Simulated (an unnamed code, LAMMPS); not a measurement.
**Amorphous Hg30S30 (60 atoms), the last frame of 284 fs of DFT dynamics near 467 K**

The starting structure: 60 atoms (30 Hg, 30 S) placed at random at 7.35 g/cm³, melted at 2500 K for 10 ps at fixed volume with the Stillinger-Weber II-VI potential (Zhou et al., Phys. Rev. B 88, 085309 (2013)). Quenched from 2500 K to 300 K at 5 K/ps and fixed volume, held 5 ps, then minimised at fixed cell.

This is the last frame of 284 fs of DFT dynamics near 467 K. Method: Kohn-Sham DFT, PBE, PAW (set soft_2, large core), plane waves (unnamed code); cutoff 420 eV, Γ point, gaussian smearing of 0.025 eV; density 7.35 g/cm³.

Cell vectors (Å):

```
11.639 0.000 0.000
0.000 11.639 0.000
0.000 0.000 11.639
```

Positions in Å, forces in eV/Å, q the Löwdin charge in e:

```tsv
atom	x	y	z	q	fx	fy	fz
Hg1	8.415	11.087	6.233	1.11	0.012	0.976	0.426
Hg2	11.001	3.819	4.956	0.99	0.165	-0.247	0.153
Hg3	9.074	5.920	8.282	0.89	0.218	0.424	-0.258
Hg4	11.138	7.184	10.665	1.05	0.206	-0.325	0.012
Hg5	5.592	11.256	2.308	1.07	-0.185	0.092	-0.233
Hg6	10.659	8.773	5.418	1.01	0.469	-0.281	-0.249
Hg7	0.722	0.001	4.040	1.07	0.173	0.281	-0.251
Hg8	9.250	2.218	8.438	0.98	0.622	-0.246	-0.984
Hg9	4.105	3.032	4.002	0.97	0.248	0.268	-0.146
Hg10	9.362	9.656	2.251	0.87	-0.017	-0.473	-0.244
Hg11	5.919	3.787	0.304	1.08	0.759	0.415	0.085
Hg12	1.132	5.242	2.144	0.84	0.156	0.214	0.603
Hg13	6.981	8.470	7.613	0.98	-1.135	-0.287	1.402
Hg14	1.649	8.879	1.435	1.10	-0.291	0.251	-0.064
Hg15	2.089	1.419	0.845	1.04	0.270	-0.030	0.184
Hg16	3.797	8.691	5.119	1.01	0.169	0.373	-0.305
Hg17	4.534	5.542	8.563	1.06	0.023	-0.152	0.397
Hg18	0.032	11.293	10.208	0.97	-0.583	0.249	-0.038
Hg19	7.227	0.229	10.386	1.04	-0.073	-0.687	-0.348
Hg20	1.101	3.912	8.720	1.01	-0.230	0.057	-0.442
Hg21	6.928	7.837	11.353	1.06	-0.211	0.091	-0.345
Hg22	4.714	0.756	6.357	1.03	-0.337	-0.292	0.269
Hg23	5.035	7.237	2.292	1.05	-0.020	-0.198	0.233
Hg24	3.616	10.351	9.960	1.00	0.837	0.322	-0.189
Hg25	1.788	5.879	4.820	0.60	-0.502	-0.587	-1.073
Hg26	1.510	8.328	8.189	1.00	0.215	-0.478	0.024
Hg27	7.222	5.276	5.278	0.96	0.072	-0.145	0.228
Hg28	7.925	2.002	3.927	1.04	-0.821	-0.033	0.602
Hg29	9.653	2.995	0.374	1.09	-0.020	-0.362	-0.034
Hg30	9.432	6.565	2.551	0.85	-0.028	0.285	-0.119
S31	5.581	10.910	8.414	-0.99	0.025	0.023	0.749
S32	0.303	2.076	10.901	-0.91	0.087	-0.111	-0.295
S33	5.351	7.684	9.397	-0.80	0.418	0.327	-0.613
S34	7.138	6.026	1.292	-0.90	-0.214	-0.665	0.168
S35	4.967	5.414	4.444	-0.89	-0.126	-0.742	0.067
S36	11.637	2.502	7.029	-0.80	-0.526	0.073	0.034
S37	9.602	5.931	5.022	-0.86	0.028	-0.103	-0.097
S38	8.190	8.755	5.657	-0.70	0.027	-0.665	-0.856
S39	9.874	11.293	4.020	-0.93	-0.006	0.195	0.107
S40	5.901	2.028	2.290	-0.94	-0.239	-0.314	0.373
S41	9.410	11.213	8.612	-0.90	0.103	0.728	0.320
S42	9.858	2.694	2.832	-0.89	0.929	0.452	0.073
S43	1.798	6.038	9.587	-0.86	0.047	0.496	0.472
S44	3.360	10.747	0.746	-0.90	-0.198	0.545	-0.135
S45	6.921	1.493	6.251	-0.78	0.904	0.592	-0.761
S46	3.608	3.720	11.405	-0.45	-0.272	-0.550	-2.245
S47	1.846	2.150	3.388	-0.83	-0.073	-0.094	-0.240
S48	10.764	5.320	0.657	-0.86	0.057	0.420	0.172
S49	1.817	10.845	8.061	-0.41	-0.350	0.025	-0.119
S50	1.122	9.095	4.060	-0.90	-0.015	-0.262	0.521
S51	7.379	10.088	0.525	-0.94	0.081	0.367	0.085
S52	3.007	6.989	6.576	-0.86	0.121	0.253	0.909
S53	2.912	6.861	1.086	-0.83	0.383	-0.457	-0.161
S54	11.156	9.463	0.250	-0.89	0.036	0.041	-0.024
S55	7.759	2.625	10.481	-0.79	-0.172	0.088	0.943
S56	7.363	4.281	8.062	-0.77	0.682	0.689	-0.866
S57	2.466	11.632	6.214	-0.38	-0.070	-0.263	0.338
S58	5.689	9.284	3.741	-0.79	-0.183	-0.237	-0.023
S59	4.037	3.209	8.991	-0.45	-0.687	0.026	1.857
S60	10.507	7.948	8.340	-0.86	-0.957	-0.351	-0.048
```

The quench rate of 5 K/ps is many orders above laboratory rates, so the cell is likely richer in defects and strain than a real sample. The network of bonds at the start is that of the classical potential that made the cell, and needn't be the one that DFT or experiment would give. Only the Γ point is sampled, in a cell whose shortest periodic width is 12 Å. The Löwdin charges lack the electrons that the projection spills, 0.096 e an atom on average.

The r.m.s. force component is 0.468 eV/Å; the longest force, 2.33 eV/Å, acts on S46.

Cost of the run (unnamed code, SCF and DOS, PBE, HgS, 60 atoms, k-mesh 1×1×1, cutoff 420 eV): 25 s of wall time on 4 threads of Arm Neoverse V1, shared host.

[Logs are printed without paths, hosts, clocks, repeated set-up lines and the standing remarks that a program may print on its own settings, such as how far it seeks lower states.]

[Hosts, paths, dates, database ids (printed as entryN), source tags and the programs' standing remarks are cut or masked in the printed files.]
